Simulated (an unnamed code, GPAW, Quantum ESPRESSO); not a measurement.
# Trilayer ABC graphene: surface electronic structure, part 2 of 3

Wanted: the bands by layer, the work function or ionisation potential, and valence spectra of trilayer ABC graphene.

From the literature, measured:
- Work function, 3 ML region: 4.45 eV (threshold X-PEEM, erfc fit, Schottky corrected; furnace (CCS) grown on 6H-SiC(000-1), 3 ML region; local micron-scale region on SiC; graphene electron-doped by interface charge transfer; Schottky-corrected threshold). “Microscopic correlation between chemical and electronic states in epitaxial graphene on SiC(000-1)”, 2011, arxiv:1104.1359.

unnamed code, Quantum ESPRESSO 7.5 and GPAW 26.7.0; DFT, PBEsol, plane-wave PAW, default files, scalar-relativistic (the session's first sound run).

So far, work function, upper face (eV): step 3 (relaxing the atoms) 4.32.

## Step 4: Layer-resolved bands, DOS and potential (continued)

Share of each shell in the spectrum's area (%), by photon energy:

| shell | 21.2 eV | 60 eV | 1486.7 eV | 5950 eV | 8047.8 eV |
| --- | --- | --- | --- | --- | --- |
| C 2s | 1.5 | 25.2 | 90.3 | 97.4 | 98.0 |
| C 2p | 98.5 | 74.8 | 9.7 | 2.6 | 2.0 |

Cross sections used, in Mb an electron:

| shell | 21.2 eV | 60 eV | 1486.7 eV | 5950 eV | 8047.8 eV |
| --- | --- | --- | --- | --- | --- |
| C 2s | 0.58 | 0.38 | 3.1e-4 | 5.1e-6 | 2.0e-6 |
| C 2p | 2.7 | 0.33 | 9.8e-6 | 4.0e-8 | 1.2e-8 |

Regions along c: top from 12.8 to 18.5 Å, middle from 9.3 to 12.8 Å.

States with weight above 0.08 nearest the zero at K of the zone, within the window kept, -7.9 to 4.0 eV (levels that the program groups as degenerate share a row):

| E (eV) | weight, total | weight, top | weight, middle |
| --- | --- | --- | --- |
| -0.27 | 1.00 | 0.25 | 0.51 |
| -0.26 | 1.00 | 0.25 | 0.51 |
| -0.01 | 1.00 | 0.50 | 0.01 |
| 0.01 | 1.00 | 0.50 | 0.01 |
| 0.26 | 1.00 | 0.26 | 0.48 |
| 0.27 | 1.00 | 0.26 | 0.49 |

States with weight above 0.08 nearest the zero at Γ of the zone, within the window kept, -7.9 to 4.0 eV (levels that the program groups as degenerate share a row):

| E (eV) | weight, total | weight, top | weight, middle |
| --- | --- | --- | --- |
| -7.73 | 1.00 | 0.49 | 0.01 |
| -7.14 | 1.00 | 0.26 | 0.48 |
| -2.99 | 1.00 | 0.36 | 0.27 |
| -2.99 | 1.00 | 0.35 | 0.31 |
| -2.99 | 1.00 | 0.50 | 0.00 |
| -2.99 | 1.00 | 0.50 | 0.00 |
| -2.99 | 1.00 | 0.14 | 0.73 |
| -2.98 | 1.00 | 0.15 | 0.69 |
| 3.47 | 1.00 | 0.37 | 0.12 |
| 3.77 | 1.00 | 0.42 | 0.02 |

States with weight above 0.08 nearest the zero at M of the zone, within the window kept, -7.9 to 4.0 eV (levels that the program groups as degenerate share a row):

| E (eV) | weight, total | weight, top | weight, middle |
| --- | --- | --- | --- |
| -6.44 | 1.00 | 0.28 | 0.43 |
| -6.43 | 1.00 | 0.50 | 0.00 |
| -6.42 | 1.00 | 0.22 | 0.57 |
| -2.61 | 1.00 | 0.23 | 0.53 |
| -2.41 | 1.00 | 0.49 | 0.01 |
| -2.19 | 1.00 | 0.27 | 0.46 |
| 1.44 | 1.00 | 0.27 | 0.46 |
| 1.71 | 1.00 | 0.49 | 0.02 |
| 1.90 | 1.00 | 0.24 | 0.53 |

The largest force component on a free atom is 0.011 eV/Å, so the atoms are at rest for these settings too. At the Fermi level the DOS is 0.10 states/eV a cell, a small value.

## Step 5: With LDA

This step: DFT, LDA, plane-wave PAW, default files, scalar-relativistic (unnamed code).

The run is repeated with LDA on the same cell, to see how much the levels hang on the functional.

Contents of input.yaml:

```yaml
crystal:
  lattice:
    - [2.4564546491, 0.0, 0.0]
    - [1.228117091, 2.1274157689, 0.0]
    - [0.0, 0.0, 22.0063119638]
  atoms:
    - { symbol: C, position: [0.8609262282, 0.8609262282, 0.65918869] }
    - { symbol: C, position: [0.1942754827, 0.1942754827, 0.659159071] }
    - { symbol: C, position: [0.1850592762, 0.1850592762, 0.50001481] }
    - { symbol: C, position: [0.5184085312, 0.5184085312, 0.49998519] }
    - { symbol: C, position: [0.5091923247, 0.5091923247, 0.340840929] }
    - { symbol: C, position: [0.8425415792, 0.8425415792, 0.34081131] }
kpoints:
  mp_grid: { grid: [18, 18, 1] }
scf:
  occupations: { method: fermi_dirac, width: 0.05 }
  n_extra_bands: 8
hamiltonian:
  xc: lda
  pseudopotentials: { kind: paw }
output:
  forces: true
  write_potential: true
  volumetric_format: []
  eigenstates:
    kpoints:
      - [-0.33333333, 0.33333333, 0.0]
      - [-0.36666667, 0.31666667, 0.0]
      - [-0.4, 0.3, 0.0]
      - [-0.43333333, 0.28333333, 0.0]
      - [-0.46666667, 0.26666667, 0.0]
      - [0.5, 0.25, 0.0]
      # [... 40 more points ...]
      - [-0.36666667, 0.26666667, 0.0]
      - [-0.35, 0.3, 0.0]
    e_range: [-8.0, 4.0]
    unfold:
      supercell_matrix: [[1, 0, 0], [0, 1, 0], [0, 0, 1]]
      layers:
        axis: 3
        edges: [0.159045, 0.420413, 0.420513, 0.579487, 0.579587, 0.840955]
```

Command:

```console
dft run input.yaml --threads 4 --pin off --max-ram 12288MiB --backend cpu --events-out ev --progress --plain --runs-dir out
```

Wall time 3.1 s (4 threads of Intel Xeon Platinum 8488C (Sapphire Rapids), shared host); peak memory 0.52 GiB.

This step gave:

| Item | Value |
| --- | --- |
| free energy | -1457.8354 eV |
| energy at zero smearing | -1457.8349 eV |
| smearing term TS | 9.28e-4 eV |
| Fermi energy | 0.6478 eV |
| work function, upper face | 4.538 eV |
| work function, lower face | 4.538 eV |

A(k,E), total over k along the path and E. Zero: Fermi level.

Ten even steps from '_' (0.0 eV⁻¹) to '@' (8.1 eV⁻¹), each cell a mean:
```
______....__________..::::::..____________..________________
______::__________________________________::________________
____....__________________________________..::______________
____::______________________________________------::..______
__....________________________________________::----++--____
..--__________________________________________________::==__
==..____________________________________________________..++
++________________________________________________________++
..::____________________________________________________--..
__::..________________________________________________--::__
____::____________________________________________::==::____
____....____________________________________::--====..______
______::______________::##--______________..::::..__________
______....__________==@@++@@**..__________::..______________
________::..______==**______++++..______..::________________
________..::____::==::______..--++..__..::__________________
__________::..__==--__________::..==--::..__________________
__________..::++--..____________--..**++____________________
____________--====______________----::--++::________________
____________==**::..__________..::++..____--++++--__________
__________--::--::::............::::____________::--________
__________----__..::::......::::......____________::..______
```
Columns: k along the path (Å⁻¹) from 0 to 4.03; rows upwards: E (eV) from -7.7 to 3.7.

Peaks of A(k,E) at the labelled points: for each region the eleven nearest the zero at most, each over 6 % of that point's highest, and the highest may be left out; weight and spread sum the levels within three half widths or 0.3 eV, so near peaks share levels. Peaks of the spectral function:

| point | weight on | E (eV) | A (1/eV) | weight near the peak | rms spread of levels (eV) |
| --- | --- | --- | --- | --- | --- |
| K | total | -0.26 | 8.678 | 4 | 0.134 |
| K | total | 0 | 9.226 | 6 | 0.219 |
| K | total | 0.26 | 8.633 | 4 | 0.135 |
| K | top | -0.26 | 2.314 | 1.486 | 0.126 |
| K | top | 0 | 4.26 | 2 | 0.19 |
| K | top | 0.26 | 2.382 | 1.507 | 0.128 |
| K | middle | -0.26 | 4.049 | 1.028 | 0.033 |
| K | middle | 0.26 | 3.869 | 0.986 | 0.034 |
| Γ | total | -7.12 | 4.055 | 1 | 0 |
| Γ | total | -3.02 | 23.46 | 6 | 0.004 |
| Γ | total | 3.42 | 4.087 | 1 | 0 |
| Γ | top | -7.12 | 1.061 | 0.258 | 0 |
| Γ | top | -3.02 | 7.874 | 2 | 0.003 |
| Γ | top | 3.42 | 1.552 | 0.378 | 0 |
| Γ | middle | -7.12 | 1.933 | 0.485 | 0 |
| Γ | middle | -3 | 7.895 | 2 | 0.004 |
| Γ | middle | 3.42 | 0.674 | 0.17 | 0 |
| M | total | -6.42 | 11.61 | 3 | 0.011 |
| M | total | -2.6 | 4.67 | 2 | 0.101 |
| M | total | -2.4 | 4.972 | 3 | 0.175 |
| M | total | -2.18 | 4.567 | 2 | 0.113 |
| M | total | 1.42 | 4.385 | 2 | 0.137 |
| M | total | 1.68 | 4.815 | 3 | 0.194 |
| M | total | 1.88 | 4.663 | 2 | 0.099 |
| M | top | -6.44 | 3.882 | 1 | 0.009 |
| M | top | -2.6 | 1.242 | 0.727 | 0.094 |
| M | top | -2.4 | 2.211 | 1 | 0.153 |
| M | top | -2.18 | 1.344 | 0.765 | 0.108 |
| M | top | 1.42 | 1.266 | 0.764 | 0.132 |
| M | top | 1.68 | 2.156 | 1 | 0.171 |
| M | top | 1.88 | 1.254 | 0.727 | 0.093 |
| M | middle | -6.42 | 3.875 | 1 | 0.013 |
| M | middle | -2.6 | 2.185 | 0.546 | 0.033 |
| M | middle | -2.18 | 1.879 | 0.469 | 0.04 |
| M | middle | 1.42 | 1.852 | 0.472 | 0.054 |
| M | middle | 1.88 | 2.155 | 0.546 | 0.036 |

From the Fermi level. Planar mean, electrostatic potential against z:

| z (Å) | planar mean, electrostatic potential (eV) |
| --- | --- |
| 0 | 4.54 |
| 1 | 4.54 |
| 2 | 4.54 |
| 3 | 4.54 |
| 4 | 4.54 |
| 5 | 4.53 |
| 6 | 4.11 |
| 7 | -9.84 |
| 8 | -9.86 |
| 9 | 4.12 |
| 10 | 2.13 |
| 11 | -28.5 |
| 12 | 2.07 |
| 13 | 4.12 |
| 14 | -9.56 |
| 15 | -10.1 |
| 16 | 4.10 |
| 17 | 4.53 |
| 18 | 4.54 |
| 19 | 4.54 |
| 20 | 4.54 |
| 21 | 4.54 |

Levels are drawn here with a half width of 0.08 eV, so heights of A(k,E) don't compare between steps with other widths.

The two runs compared:

| quantity | this run | base run | difference |
| --- | --- | --- | --- |
| work function, upper face (eV) | 4.5383 | 4.3162 | 0.222 |
| work function, lower face (eV) | 4.5383 | 4.3162 | 0.222 |

The two runs differ clearly in the work function, upper face: 4.54 eV against 4.32 eV.

## Step 6: The same cell in Quantum ESPRESSO

This step: DFT, PBEsol, plane waves, ultrasoft GBRV pseudopotentials, scalar-relativistic (Quantum ESPRESSO 7.5).

The main run's cell is run in Quantum ESPRESSO, with other potentials, to see which digits hang on the program.

Contents of scf.in:

```
&control
  calculation = 'scf'
  prefix = 'pes'
  outdir = './tmp'
  pseudo_dir = './pp'
  tprnfor = .true.
/
&system
  ibrav = 0
  nat = 6
  ntyp = 1
  ecutwfc = 40.0
  ecutrho = 200.0
  occupations = 'smearing'
  nbnd = 20
  smearing = 'fd'
  degauss = 0.00367
/
&electrons
  conv_thr = 3.6e-08
  mixing_beta = 0.3
  electron_maxstep = 120
  mixing_mode = 'local-TF'
/
ATOMIC_SPECIES
C 12.0110 c_pbesol_v1.2.uspp.F.UPF
CELL_PARAMETERS angstrom
 2.456454649 -0.000000000 0.000000000
 1.228117091 2.127415769 0.000000000
 0.000000000 0.000000000 22.006311964
ATOMIC_POSITIONS crystal
C 0.860926228 0.860926228 0.659188690
C 0.194275483 0.194275483 0.659159071
C 0.185059276 0.185059276 0.500014810
C 0.518408531 0.518408531 0.499985190
C 0.509192325 0.509192325 0.340840929
C 0.842541579 0.842541579 0.340811310
K_POINTS automatic
18 18 1 0 0 0
```

Command:

```console
OMP_NUM_THREADS=1 mpirun -n 4 pw.x -nk 4 -in scf.in > scf.out
```

Numbers from this step:

```yaml
free_energy: -936.7488 eV
fermi_energy: 0.8674 eV
```

## Step 7: Quantum ESPRESSO: planar potential

pp.x writes the bare plus Hartree potential and average.x takes its planar mean, whose flat part in the vacuum is the vacuum level.

Contents of pp.in:

```
&inputpp
  prefix = 'pes'
  outdir = './tmp'
  filplot = 'v.dat'
  plot_num = 11
/
```

Contents of average.in:

```
1
v.dat
1.0
400
3
3.779
```

Command:

```console
OMP_NUM_THREADS=1 pp.x -in pp.in > pp.out
OMP_NUM_THREADS=1 average.x < average.in > average.out
```

This step gave:

```
work function, upper face : 4.323 eV
work function, lower face : 4.323 eV
```

From the Fermi level. Planar mean, electrostatic potential against z:

| z (Å) | planar mean, electrostatic potential (eV) |
| --- | --- |
| 0 | 4.32 |
| 1 | 4.32 |
| 2 | 4.32 |
| 3 | 4.32 |
| 4 | 4.32 |
| 5 | 4.31 |
| 6 | 3.91 |
| 7 | -9.06 |
| 8 | -9.09 |
| 9 | 3.91 |
| 10 | 1.98 |
| 11 | -28.8 |
| 12 | 1.93 |
| 13 | 3.91 |
| 14 | -8.81 |
| 15 | -9.35 |
| 16 | 3.90 |
| 17 | 4.31 |
| 18 | 4.32 |
| 19 | 4.32 |
| 20 | 4.32 |
| 21 | 4.32 |

## Step 8: Projected DOS and spectra

projwfc.x splits the states by atom and shell, which the spectra need, since each shell has its own cross section.

Contents of projwfc.in:

```
&projwfc
  prefix = 'pes'
  outdir = './tmp'
  filpdos = 'pes'
  ngauss = 0
  degauss = 0.01102
  DeltaE = 0.05
  Emin = -29.13
  Emax = 12.87
/
```

Command:

```console
OMP_NUM_THREADS=1 mpirun -n 4 projwfc.x -in projwfc.in > projwfc.out
```

This step gave:

- DOS at the Fermi level: 0.0974 states/eV/cell

Simulated valence spectra by photon energy, shown to 13 eV, since a deeper line would dwarf them at some energies; the 100 % can be that line's tail at the edge; this run's widths, added to any smearing of the DOS itself: Gaussian 0.35 eV, Lorentzian 0.2 eV. The intensity by binding energy, zero at the Fermi level; values in % of the maximum within 13 eV:

| binding energy (eV) | 21.2 eV | 100 eV | 900 eV | 1486.7 eV | 8047.8 eV |
| --- | --- | --- | --- | --- | --- |
| -1.0 | 0.670 | 0.705 | 0.352 | 0.305 | 0.254 |
| -0.5 | 0.993 | 1.01 | 0.430 | 0.360 | 0.282 |
| 0.0 | 2.83 | 2.69 | 0.775 | 0.567 | 0.337 |
| 0.5 | 6.86 | 6.30 | 1.51 | 0.997 | 0.432 |
| 1.0 | 14.3 | 13.2 | 2.84 | 1.77 | 0.586 |
| 1.5 | 22.6 | 20.6 | 4.34 | 2.64 | 0.768 |
| 2.0 | 37.6 | 34.2 | 7.01 | 4.19 | 1.07 |
| 2.5 | 45.9 | 41.9 | 8.58 | 5.13 | 1.34 |
| 3.0 | 53.8 | 48.9 | 10.5 | 6.43 | 1.99 |
| 3.5 | 56.8 | 52.3 | 12.3 | 8.04 | 3.38 |
| 4.0 | 65.9 | 61.3 | 16.8 | 11.9 | 6.61 |
| 4.5 | 62.3 | 59.0 | 18.3 | 13.8 | 8.81 |
| 5.0 | 65.4 | 62.6 | 21.6 | 16.9 | 11.8 |
| 5.5 | 75.9 | 73.8 | 28.3 | 23.0 | 17.1 |
| 6.0 | 89.7 | 88.6 | 37.6 | 31.4 | 24.5 |
| 6.5 | 99.5 | 98.8 | 43.5 | 36.6 | 29.1 |
| 7.0 | 79.8 | 83.4 | 46.9 | 41.7 | 36.0 |
| 7.5 | 61.4 | 68.1 | 47.7 | 44.0 | 39.9 |
| 8.0 | 57.7 | 68.5 | 58.6 | 55.5 | 52.0 |
| 8.5 | 33.2 | 42.3 | 41.9 | 40.3 | 38.5 |
| 9.0 | 41.8 | 56.0 | 61.0 | 59.2 | 57.2 |
| 9.5 | 35.5 | 51.6 | 63.2 | 62.0 | 60.6 |
| 10.0 | 32.3 | 47.5 | 58.8 | 57.6 | 56.4 |
| 10.5 | 28.6 | 47.2 | 65.7 | 65.0 | 64.2 |
| 11.0 | 20.5 | 45.9 | 71.2 | 70.9 | 70.6 |
| 11.5 | - | 51.2 | 82.7 | 82.6 | 82.5 |
| 12.0 | - | 57.5 | 95.9 | 96.0 | 96.0 |
| 12.5 | - | 59.3 | 96.7 | 96.6 | 96.5 |

Spectra as before, but with a recipe of its own (widths, and in some runs the light), which changes peak heights and what is resolved: Gaussian 0.35 eV, Lorentzian 0.2 eV plus 0 times the binding energy, linear light, analyser at 0°, emission 0° from the normal, Fermi edge at 77 K; some photon energies differ too.

## Step 9: Quantum ESPRESSO: bands

The bands are solved at chosen points on the fixed potential, and their plane-wave coefficients give each state's share by layer.

bands.in, as its differences from scf.in of step 6:

```diff
@@ -1,3 +1,3 @@
 &control
-  calculation = 'scf'
+  calculation = 'bands'
   prefix = 'pes'
@@ -5,3 +5,3 @@
   pseudo_dir = './pp'
-  tprnfor = .true.
+  verbosity = 'high'
 /
@@ -23,2 +23,3 @@
   mixing_mode = 'local-TF'
+  diago_full_acc = .true.
 /
@@ -37,3 +38,12 @@
 C 0.842541579 0.842541579 0.340811310
-K_POINTS automatic
-18 18 1 0 0 0
+K_POINTS crystal
+48
+ -0.33333333 0.33333333 0.00000000 1
+ -0.36666667 0.31666667 0.00000000 1
+ -0.40000000 0.30000000 0.00000000 1
+ -0.43333333 0.28333333 0.00000000 1
+ -0.46666667 0.26666667 0.00000000 1
+ 0.50000000 0.25000000 0.00000000 1
+ ! [... 40 more points ...]
+ -0.36666667 0.26666667 0.00000000 1
+ -0.35000000 0.30000000 0.00000000 1
```

Command:

```console
OMP_NUM_THREADS=1 mpirun -n 4 pw.x -nk 4 -in bands.in > bands.out
```

A(k,E), total over k along the path and E. Zero: Fermi level.

Values in eV⁻¹, 12 rows by 16 columns, each cell a mean:
```
0.0 0.7 0.7 0.0 0.0 0.5 1.3 0.9 0.0 0.0 0.0 1.3 0.1 0.0 0.0 0.0
0.1 1.4 0.0 0.0 0.0 0.0 0.1 0.0 0.0 0.0 0.0 1.1 1.2 0.6 0.2 0.0
0.9 0.8 0.0 0.0 0.0 0.0 0.0 0.0 0.0 0.0 0.0 0.1 1.7 2.3 2.7 0.5
2.3 0.1 0.0 0.0 0.0 0.0 0.0 0.0 0.0 0.0 0.0 0.0 0.1 0.1 0.2 2.7
2.2 0.1 0.0 0.0 0.0 0.0 0.0 0.0 0.0 0.0 0.0 0.0 0.1 0.1 0.3 2.4
0.6 1.1 0.0 0.0 0.0 0.0 0.1 0.1 0.0 0.0 0.0 0.1 0.2 0.8 2.3 0.4
0.1 1.4 0.2 0.0 0.0 0.2 1.7 0.6 0.1 0.0 0.0 0.8 2.6 2.1 0.4 0.0
0.0 0.5 1.2 0.1 0.2 3.5 4.2 4.7 1.4 0.1 0.3 1.6 0.2 0.1 0.0 0.0
0.0 0.0 1.2 0.6 2.0 2.2 0.1 0.6 3.0 1.4 1.4 0.6 0.1 0.0 0.0 0.0
0.0 0.0 0.3 2.1 2.9 0.2 0.1 0.1 1.3 2.6 3.2 0.3 0.1 0.1 0.0 0.0
0.0 0.0 0.1 2.8 2.8 0.5 0.1 0.2 1.6 2.7 1.1 2.7 2.7 0.8 0.0 0.0
0.0 0.0 1.1 2.3 1.2 1.6 1.5 1.6 1.6 1.5 0.1 0.1 0.2 1.9 0.1 0.0
```
Columns: k along the path (Å⁻¹) from 0 to 4.03; rows upwards: E (eV) from -7.7 to 3.7.

Peaks of A(k,E) at the labelled points: for each region the eleven nearest the zero at most, each over 6 % of that point's highest, and the highest may be left out; weight and spread sum the levels within three half widths or 0.3 eV, so near peaks share levels. Peaks of the spectral function:

| point | weight on | E (eV) | A (1/eV) | weight near the peak | rms spread of levels (eV) |
| --- | --- | --- | --- | --- | --- |
| K | total | -0.26 | 7.363 | 4 | 0.132 |
| K | total | 0 | 7.95 | 6 | 0.216 |
| K | total | 0.26 | 7.345 | 4 | 0.132 |
| K | top | -0.26 | 2.011 | 1.48 | 0.124 |
| K | top | 0 | 3.544 | 1.992 | 0.187 |
| K | top | 0.26 | 2.076 | 1.503 | 0.126 |
| K | middle | -0.26 | 3.342 | 1.04 | 0.037 |
| K | middle | 0.26 | 3.193 | 0.995 | 0.038 |
| Γ | total | -7.14 | 3.28 | 1 | 0 |
| Γ | total | -2.98 | 19.07 | 6 | 0.004 |
| Γ | total | 3.44 | 3.489 | 1 | 0 |
| Γ | top | -7.14 | 0.866 | 0.257 | 0 |
| Γ | top | -2.98 | 6.359 | 2 | 0.003 |
| Γ | top | 3.44 | 1.216 | 0.344 | 0 |
| Γ | middle | -7.14 | 1.548 | 0.485 | 0 |
| Γ | middle | -2.98 | 6.352 | 2 | 0.004 |
| Γ | middle | 3.44 | 0.399 | 0.123 | 0 |
| M | total | -6.42 | 9.406 | 3 | 0.011 |
| M | total | -2.6 | 4.032 | 2 | 0.099 |
| M | total | -2.4 | 4.36 | 3 | 0.172 |
| M | total | -2.2 | 3.908 | 2 | 0.111 |
| M | total | 1.44 | 3.732 | 2 | 0.133 |
| M | total | 1.72 | 4.234 | 3 | 0.189 |
| M | total | 1.88 | 4.023 | 2 | 0.097 |
| M | top | -6.42 | 3.15 | 1 | 0.009 |
| M | top | -2.4 | 1.857 | 0.996 | 0.15 |
| M | top | -2.2 | 1.186 | 0.762 | 0.106 |
| M | top | 1.44 | 1.09 | 0.76 | 0.128 |
| M | top | 1.7 | 1.819 | 0.995 | 0.166 |
| M | middle | -6.42 | 3.107 | 1 | 0.013 |
| M | middle | -2.6 | 1.791 | 0.551 | 0.035 |
| M | middle | -2.18 | 1.556 | 0.475 | 0.042 |
| M | middle | 1.44 | 1.553 | 0.481 | 0.054 |
| M | middle | 1.9 | 1.765 | 0.549 | 0.037 |

Levels are drawn here with a half width of 0.1 eV, so heights of A(k,E) don't compare between steps with other widths.

(Part 2 of 3 ends here.)

[Logs are printed without paths, hosts, clocks, repeated set-up lines and the standing remarks that a program may print on its own settings, such as how far it seeks lower states.]

[Hosts, paths, dates, database ids (printed as entryN), source tags and the programs' standing remarks are cut or masked in the printed files.]

[Maps of the electrostatic potential energy from the unnamed code leave out the sawtooth potential of an applied field or a dipole correction, so their vacuum need not be flat; work functions include it.]
